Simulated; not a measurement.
# Preparing MgF2 (P4_2/mnm) as a host crystal, part 3 of 3

Aim: the runs on the perfect crystal MgF2 (P4_2/mnm) that a defect calculation needs first.

Plane-wave PAW DFT, PBEsol; single point of the host's primitive cell on a dense mesh; PAW set soft_1 (the session's first sound run).

So far: The starting structure; Primitive cell on a dense mesh; Self-consistent run; Defect free supercell relaxed from its symmetric sites.

## Step 5: Defect free supercell relaxed from displaced atoms

This step: plane-wave PAW DFT, PBEsol; relaxation of the defect-free supercell from random displacements, a test of the host's stability; PAW set soft_1.

Input file pristine.rattled/input.yaml:

```yaml
crystal:
  lattice:
    - [9.4179182883, 0.0, 0.0]
    - [0.0, 9.4179182883, 0.0]
    - [0.0, 0.0, 9.3287874044]
  atoms:
    - { symbol: Mg, position: [0.25, 0.25, 0.1666666667] }
    - { symbol: Mg, position: [0.0, 0.0, 0.0] }
    - { symbol: F, position: [0.3482686924, 0.3482686924, 0.0] }
    - { symbol: F, position: [0.4017313076, 0.0982686924, 0.1666666667] }
    - { symbol: F, position: [0.1517313076, 0.1517313076, 0.0] }
    - { symbol: F, position: [0.0982686924, 0.4017313076, 0.1666666667] }
    - { symbol: Mg, position: [0.25, 0.25, 0.5] }
    - { symbol: Mg, position: [0.0, 0.0, 0.3333333333] }
    - { symbol: F, position: [0.3482686924, 0.3482686924, 0.3333333333] }
    - { symbol: F, position: [0.4017313076, 0.0982686924, 0.5] }
    - { symbol: F, position: [0.1517313076, 0.1517313076, 0.3333333333] }
    - { symbol: F, position: [0.0982686924, 0.4017313076, 0.5] }
    - { symbol: Mg, position: [0.25, 0.25, 0.8333333333] }
    - { symbol: Mg, position: [0.0, 0.0, 0.6666666667] }
    - { symbol: F, position: [0.3482686924, 0.3482686924, 0.6666666667] }
    - { symbol: F, position: [0.4017313076, 0.0982686924, 0.8333333333] }
    - { symbol: F, position: [0.1517313076, 0.1517313076, 0.6666666667] }
    - { symbol: F, position: [0.0982686924, 0.4017313076, 0.8333333333] }
    - { symbol: Mg, position: [0.25, 0.75, 0.1666666667] }
    - { symbol: Mg, position: [0.0, 0.5, 0.0] }
    - { symbol: F, position: [0.3482686924, 0.8482686924, 0.0] }
    - { symbol: F, position: [0.4017313076, 0.5982686924, 0.1666666667] }
    - { symbol: F, position: [0.1517313076, 0.6517313076, 0.0] }
    - { symbol: F, position: [0.0982686924, 0.9017313076, 0.1666666667] }
    - { symbol: Mg, position: [0.25, 0.75, 0.5] }
    - { symbol: Mg, position: [0.0, 0.5, 0.3333333333] }
    - { symbol: F, position: [0.3482686924, 0.8482686924, 0.3333333333] }
    - { symbol: F, position: [0.4017313076, 0.5982686924, 0.5] }
    - { symbol: F, position: [0.1517313076, 0.6517313076, 0.3333333333] }
    - { symbol: F, position: [0.0982686924, 0.9017313076, 0.5] }
    - { symbol: Mg, position: [0.25, 0.75, 0.8333333333] }
    - { symbol: Mg, position: [0.0, 0.5, 0.6666666667] }
    - { symbol: F, position: [0.3482686924, 0.8482686924, 0.6666666667] }
    - { symbol: F, position: [0.4017313076, 0.5982686924, 0.8333333333] }
    - { symbol: F, position: [0.1517313076, 0.6517313076, 0.6666666667] }
    - { symbol: F, position: [0.0982686924, 0.9017313076, 0.8333333333] }
    - { symbol: Mg, position: [0.75, 0.25, 0.1666666667] }
    - { symbol: Mg, position: [0.5, 0.0, 0.0] }
    - { symbol: F, position: [0.8482686924, 0.3482686924, 0.0] }
    - { symbol: F, position: [0.9017313076, 0.0982686924, 0.1666666667] }
    - { symbol: F, position: [0.6517313076, 0.1517313076, 0.0] }
    - { symbol: F, position: [0.5982686924, 0.4017313076, 0.1666666667] }
    - { symbol: Mg, position: [0.75, 0.25, 0.5] }
    - { symbol: Mg, position: [0.5, 0.0, 0.3333333333] }
    - { symbol: F, position: [0.8482686924, 0.3482686924, 0.3333333333] }
    - { symbol: F, position: [0.9017313076, 0.0982686924, 0.5] }
    - { symbol: F, position: [0.6517313076, 0.1517313076, 0.3333333333] }
    - { symbol: F, position: [0.5982686924, 0.4017313076, 0.5] }
    - { symbol: Mg, position: [0.75, 0.25, 0.8333333333] }
    - { symbol: Mg, position: [0.5, 0.0, 0.6666666667] }
    - { symbol: F, position: [0.8482686924, 0.3482686924, 0.6666666667] }
    - { symbol: F, position: [0.9017313076, 0.0982686924, 0.8333333333] }
    - { symbol: F, position: [0.6517313076, 0.1517313076, 0.6666666667] }
    - { symbol: F, position: [0.5982686924, 0.4017313076, 0.8333333333] }
    - { symbol: Mg, position: [0.75, 0.75, 0.1666666667] }
    - { symbol: Mg, position: [0.5, 0.5, 0.0] }
    - { symbol: F, position: [0.8482686924, 0.8482686924, 0.0] }
    - { symbol: F, position: [0.9017313076, 0.5982686924, 0.1666666667] }
    - { symbol: F, position: [0.6517313076, 0.6517313076, 0.0] }
    - { symbol: F, position: [0.5982686924, 0.9017313076, 0.1666666667] }
    - { symbol: Mg, position: [0.75, 0.75, 0.5] }
    - { symbol: Mg, position: [0.5, 0.5, 0.3333333333] }
    - { symbol: F, position: [0.8482686924, 0.8482686924, 0.3333333333] }
    - { symbol: F, position: [0.9017313076, 0.5982686924, 0.5] }
    - { symbol: F, position: [0.6517313076, 0.6517313076, 0.3333333333] }
    - { symbol: F, position: [0.5982686924, 0.9017313076, 0.5] }
    - { symbol: Mg, position: [0.75, 0.75, 0.8333333333] }
    - { symbol: Mg, position: [0.5, 0.5, 0.6666666667] }
    - { symbol: F, position: [0.8482686924, 0.8482686924, 0.6666666667] }
    - { symbol: F, position: [0.9017313076, 0.5982686924, 0.8333333333] }
    - { symbol: F, position: [0.6517313076, 0.6517313076, 0.6666666667] }
    - { symbol: F, position: [0.5982686924, 0.9017313076, 0.8333333333] }
basis:
  ecutwfc: 420
  xc_grid: 2
hamiltonian:
  xc: pbesol
  pseudopotentials: { kind: paw, paw: { folder: soft_1 }, xc_functional: pbe }
kpoints:
  mp_grid: { grid: [1, 1, 1], shift: [0.25, 0.25, 0.25] }
scf:
  occupations: { method: fermi_dirac, width: 0.01 }
  max_iter: 80
output:
  forces: true
relax:
  f_tol: 0.01
  max_steps: 120
  random_displacement: { amplitude: 0.08, seed: 9942 }
checkpoint:
  write: "../pristine.rattled.run"
  compress: false
  write_wavefunctions: false
  write_every: 100000
```

On the command line:

```sh
> dft run input.yaml --threads 4 --pin off --max-ram 7536MiB --backend cpu --events-out ev --progress --plain --runs-dir out
```

Numbers of over 12 decimals in the logs are rounded to 6 here.

Output:

```text
[...]
Crystal: 72 atoms, lattice volume = 827.437 Å³
Basis set: ecut = 420 eV, 16167 PW (Γ), exchange–correlation on 128×128×128 points (8 copies of the dense FFT grid, shifted against one another)
Bands: 360, of which v1, the nominal top of the filled ones, is band 288 counted from 1 (287 counted from 0)
Symmetry: 1 space group operations
k-points: 1
[...]
SCF iter   1: F=—  HF=-84453.962118 eV  |F-HF|=—  |Δ(HF+E_count)|=         —  Δρ=1.16e-1  dr2=7.33e1  ethr=3.10e-3  ⟨swp⟩=6.0  Hψ=1533  notcnv=0  defer=18
[...]
SCF iter   9: F=-84428.613619 eV  HF=-84428.613620 eV  |F-HF|=7.48e-7  |Δ(HF+E_count)|=   3.31e-6  Δρ=2.11e-5  dr2=2.09e-6  ethr=4.34e-10  ⟨swp⟩=4.0  Hψ=1129  notcnv=0
SCF 1 converged in 9 iterations: F = -84428.613619 eV  dr2 = 2.09e-6
[...]
relax step   1: F+E_penalty+E_count = -84428.61361894 eV  Δ(F+E_penalty+E_count) = +0.000e0 eV  max|allowed force component| = 1.077e0 eV/Å  Δτ_max = 0.0000 Å  (9 SCF iters, dr2 threshold 2.50e-6 eV, accepted)
[...]
relax step   2: F+E_penalty+E_count = -84429.54593500 eV  Δ(F+E_penalty+E_count) = -9.323e-1 eV  max|allowed force component| = 8.152e-1 eV/Å  Δτ_max = 0.0545 Å  (5 SCF iters, dr2 threshold 7.25e-5 eV, accepted)
relax step   3: F+E_penalty+E_count = -84430.30746424 eV  Δ(F+E_penalty+E_count) = -7.615e-1 eV  max|allowed force component| = 2.102e-2 eV/Å  Δτ_max = 0.0814 Å  (6 SCF iters, dr2 threshold 4.15e-5 eV, accepted)
relax step   4: F+E_penalty+E_count = -84430.30746838 eV  Δ(F+E_penalty+E_count) = -4.134e-6 eV  max|allowed force component| = 2.038e-2 eV/Å  Δτ_max = 0.0000 Å  (4 SCF iters, accepted)
SCF iter   1: F=—  HF=-84430.306123 eV  |F-HF|=—  |Δ(HF+E_count)|=         —  Δρ=5.22e-4  dr2=1.06e-3  ethr=1.82e-6  ⟨swp⟩=4.0  Hψ=601  notcnv=0  defer=68
[...]
SCF iter   5: F=-84430.307817 eV  HF=-84430.307817 eV  |F-HF|=6.97e-9  |Δ(HF+E_count)|=   1.90e-7  Δρ=2.49e-6  dr2=3.05e-8  ethr=1.74e-11  ⟨swp⟩=2.0  Hψ=1136  notcnv=0
SCF 5 converged in 5 iterations: F = -84430.307817 eV  dr2 = 3.05e-8
relax step   5: F+E_penalty+E_count = -84430.30781672 eV  Δ(F+E_penalty+E_count) = -3.483e-4 eV  max|allowed force component| = 4.603e-4 eV/Å  Δτ_max = 0.0047 Å  (5 SCF iters, accepted)
SCF converged after 5 iterations
Free energy (F): -84430.307817 eV
[...]
Internal energy: -84430.307817 eV  (E = F + TS)
E sigma→0 (E₀):  -84430.307817 eV
Fermi energy:    5.326931 eV
[...]
--- Forces (eV/Å), atoms counted from 1 ---
  atom   1  Mg    -0.00009832    -0.00017846    -0.00010888
  atom   2  Mg    -0.00015756    -0.00010547    -0.00002958
  atom   3  F     -0.00000072    -0.00025390     0.00006578
  atom   4  F      0.00010111    -0.00004500     0.00011025
  atom   5  F      0.00021397     0.00003199     0.00018454
  atom   6  F      0.00005511    -0.00013735    -0.00004250
  atom   7  Mg     0.00012494    -0.00025103     0.00005151
  atom   8  Mg    -0.00022493     0.00010175    -0.00005159
  atom   9  F     -0.00003712     0.00002928    -0.00000863
  atom  10  F     -0.00005973     0.00011518    -0.00010193
  atom  11  F     -0.00009344    -0.00004310     0.00015787
  atom  12  F      0.00027530     0.00000684     0.00001064
  atom  13  Mg    -0.00024430    -0.00020454     0.00007274
  atom  14  Mg    -0.00011367     0.00010559    -0.00010954
  atom  15  F     -0.00003305    -0.00006014     0.00013671
  atom  16  F     -0.00007854    -0.00018386    -0.00017526
  atom  17  F      0.00007828    -0.00003855    -0.00014010
  atom  18  F      0.00003220    -0.00034424     0.00000591
  atom  19  Mg    -0.00000752     0.00011125     0.00000440
  atom  20  Mg     0.00007458     0.00042908     0.00008436
  atom  21  F     -0.00010046     0.00011202     0.00012146
  atom  22  F     -0.00015682     0.00002568    -0.00010976
  atom  23  F     -0.00005034     0.00004670     0.00005689
  atom  24  F     -0.00007953    -0.00000870     0.00013376
  atom  25  Mg    -0.00025254    -0.00008515    -0.00004173
  atom  26  Mg    -0.00004092    -0.00010332     0.00001138
  atom  27  F     -0.00005493    -0.00004673     0.00008235
  atom  28  F     -0.00016261    -0.00000098     0.00004079
  atom  29  F      0.00020383     0.00004621    -0.00003183
  atom  30  F     -0.00005656    -0.00017117     0.00003038
  atom  31  Mg     0.00046278     0.00029224     0.00001689
  atom  32  Mg     0.00016728     0.00005106    -0.00002247
  atom  33  F      0.00002206    -0.00001166    -0.00007506
  atom  34  F     -0.00005213     0.00008207     0.00012016
  atom  35  F      0.00010577     0.00006076     0.00025382
  atom  36  F      0.00017039     0.00017127     0.00007722
  atom  37  Mg    -0.00008395     0.00009104     0.00004868
  atom  38  Mg     0.00020348     0.00035802     0.00002414
  atom  39  F      0.00000878     0.00004879     0.00007836
  atom  40  F     -0.00011592    -0.00003258    -0.00002573
[...]
atom  61  Mg     0.00009377    -0.00002689    -0.00002714
  atom  62  Mg    -0.00006193     0.00008439    -0.00006786
  atom  63  F     -0.00016797     0.00002567    -0.00005775
  atom  64  F      0.00019245     0.00012946     0.00002554
  atom  65  F     -0.00010359     0.00004223    -0.00010448
  atom  66  F      0.00008301     0.00011561     0.00005596
  atom  67  Mg    -0.00014186    -0.00006826    -0.00001872
  atom  68  Mg    -0.00012213    -0.00001581     0.00002063
  atom  69  F      0.00001465     0.00001921     0.00005660
  atom  70  F      0.00001641    -0.00000690    -0.00007902
  atom  71  F     -0.00004165     0.00005144    -0.00010643
  atom  72  F     -0.00017309    -0.00001413    -0.00005217
  max |Σ_I F_I| component: 1.81e-4 eV/Å
--- Relaxed structure (5 steps of the walk, 5 accepted, 0 SCFs on fresh bases) ---
  F+E_penalty+E_count = -84430.30781672 eV   max|allowed force component| = 4.603e-4 eV/Å
  atoms:
    - { symbol: Mg, position: [0.249047, 0.249641, 0.168134] }
    - { symbol: Mg, position: [-0.000953, -0.000363, 0.001470] }
    - { symbol: F, position: [0.346814, 0.347422, 0.001473] }
    - { symbol: F, position: [0.401266, 0.097407, 0.168130] }
    - { symbol: F, position: [0.151268, 0.151873, 0.001458] }
    - { symbol: F, position: [0.096818, 0.401864, 0.168140] }
    - { symbol: Mg, position: [0.249037, 0.249639, 0.501469] }
    - { symbol: Mg, position: [-0.000941, -0.000372, 0.334803] }
    - { symbol: F, position: [0.346822, 0.347406, 0.334807] }
    - { symbol: F, position: [0.401262, 0.097406, 0.501473] }
    - { symbol: F, position: [0.151279, 0.151864, 0.334795] }
    - { symbol: F, position: [0.096803, 0.401855, 0.501469] }
    - { symbol: Mg, position: [0.249053, 0.249649, 0.834801] }
    - { symbol: Mg, position: [-0.000949, -0.000369, 0.668139] }
    - { symbol: F, position: [0.346820, 0.347411, 0.668128] }
    - { symbol: F, position: [0.401276, 0.097418, 0.834811] }
    - { symbol: F, position: [0.151272, 0.151868, 0.668144] }
    - { symbol: F, position: [0.096823, 0.401874, 0.834798] }
    - { symbol: Mg, position: [0.249047, 0.749625, 0.168135] }
    - { symbol: Mg, position: [-0.000961, 0.499620, 0.001469] }
    - { symbol: F, position: [0.346819, 0.847389, 0.001462] }
    - { symbol: F, position: [0.401279, 0.597406, 0.168146] }
    - { symbol: F, position: [0.151272, 0.651849, 0.001471] }
    - { symbol: F, position: [0.096828, 0.901860, 0.168128] }
    - { symbol: Mg, position: [0.249057, 0.749635, 0.501468] }
    - { symbol: Mg, position: [-0.000961, 0.499638, 0.334803] }
    - { symbol: F, position: [0.346817, 0.847407, 0.334799] }
    - { symbol: F, position: [0.401285, 0.597410, 0.501468] }
    - { symbol: F, position: [0.151267, 0.651864, 0.334805] }
    - { symbol: F, position: [0.096834, 0.901869, 0.501471] }
    - { symbol: Mg, position: [0.249028, 0.749614, 0.834800] }
    - { symbol: Mg, position: [-0.000969, 0.499633, 0.668136] }
    - { symbol: F, position: [0.346811, 0.847404, 0.668147] }
    - { symbol: F, position: [0.401268, 0.597400, 0.834797] }
    - { symbol: F, position: [0.151265, 0.651858, 0.668119] }
    - { symbol: F, position: [0.096808, 0.901846, 0.834805] }
    - { symbol: Mg, position: [0.749049, 0.249625, 0.168136] }
    - { symbol: Mg, position: [0.499040, -0.000381, 0.001472] }
    - { symbol: F, position: [0.846818, 0.347391, 0.001465] }
    - { symbol: F, position: [0.901281, 0.097405, 0.168141] }
    - { symbol: F, position: [0.651272, 0.151850, 0.001477] }
    - { symbol: F, position: [0.596827, 0.401859, 0.168134] }
    - { symbol: Mg, position: [0.749060, 0.249631, 0.501470] }
    - { symbol: Mg, position: [0.499039, -0.000358, 0.334805] }
    - { symbol: F, position: [0.846824, 0.347398, 0.334801] }
    - { symbol: F, position: [0.901284, 0.097407, 0.501470] }
    - { symbol: F, position: [0.651276, 0.151860, 0.334806] }
    - { symbol: F, position: [0.596831, 0.401859, 0.501474] }
    - { symbol: Mg, position: [0.749029, 0.249617, 0.834805] }
    - { symbol: Mg, position: [0.499034, -0.000363, 0.668138] }
    - { symbol: F, position: [0.846813, 0.347398, 0.668150] }
    - { symbol: F, position: [0.901259, 0.097394, 0.834802] }
    - { symbol: F, position: [0.651268, 0.151859, 0.668128] }
    - { symbol: F, position: [0.596815, 0.401856, 0.834810] }
    - { symbol: Mg, position: [0.749045, 0.749636, 0.168144] }
    - { symbol: Mg, position: [0.499048, 0.499642, 0.001472] }
    - { symbol: F, position: [0.846811, 0.847411, 0.001480] }
    - { symbol: F, position: [0.901263, 0.597400, 0.168133] }
    - { symbol: F, position: [0.651265, 0.651873, 0.001472] }
    - { symbol: F, position: [0.596816, 0.901861, 0.168148] }
    - { symbol: Mg, position: [0.749039, 0.749635, 0.501474] }
    - { symbol: Mg, position: [0.499057, 0.499627, 0.334806] }
    - { symbol: F, position: [0.846828, 0.847401, 0.334811] }
    - { symbol: F, position: [0.901254, 0.597397, 0.501470] }
    - { symbol: F, position: [0.651279, 0.651859, 0.334806] }
    - { symbol: F, position: [0.596807, 0.901856, 0.501471] }
    - { symbol: Mg, position: [0.749050, 0.749642, 0.834808] }
    - { symbol: Mg, position: [0.499055, 0.499633, 0.668137] }
    - { symbol: F, position: [0.846820, 0.847404, 0.668134] }
    - { symbol: F, position: [0.901268, 0.597409, 0.834809] }
    - { symbol: F, position: [0.651277, 0.651862, 0.668145] }
    - { symbol: F, position: [0.596823, 0.901866, 0.834802] }
```

Wall time 58 s (4 threads of Arm Neoverse V1, shared host); peak memory 1.6 GiB.

Relaxation path:

| step | energy less that of the first step (eV) | largest force component (eV/Å) |
| --- | --- | --- |
| 1 | 0.0000 | 1.0768 |
| 2 | -0.9323 | 0.8152 |
| 3 | -1.6938 | 0.0210 |
| 4 | -1.6938 | 0.0204 |
| 5 | -1.6942 | 0.0005 |

The relaxation ends 24 meV an atom lower than the displaced start, with a largest force component of 4.6e-4 eV/Å.

## Step 6: Summary of results

* supercell relaxed in its symmetry less the displaced and relaxed one: 0.000 eV
* energy an atom at one point at (¼, ¼, ¼) less that on the dense mesh: 0.000 eV

Step 5: The energy fell by 1.694 eV from the randomly displaced start; against the sites as typed, F21 ends farthest off, by 0.01 Å, once the mean shift is taken out. The displaced cell ends within 0.01 eV of the symmetric one relaxed in its symmetry, so no lower structure shows in this supercell. All at zero temperature.

[Logs are printed without paths, hosts, clocks, repeated set-up lines and the standing remarks that a program may print on its own settings, such as how far it seeks lower states.]

[Hosts, paths, dates, database ids (printed as entryN), source tags and the programs' standing remarks are cut or masked in the printed files.]

[Runs of the host that timed out are not shown.]

[For some hosts the program warned that the k-mesh of the response run may be too coarse for force constants and the static dielectric constant; such warnings are not always shown.]
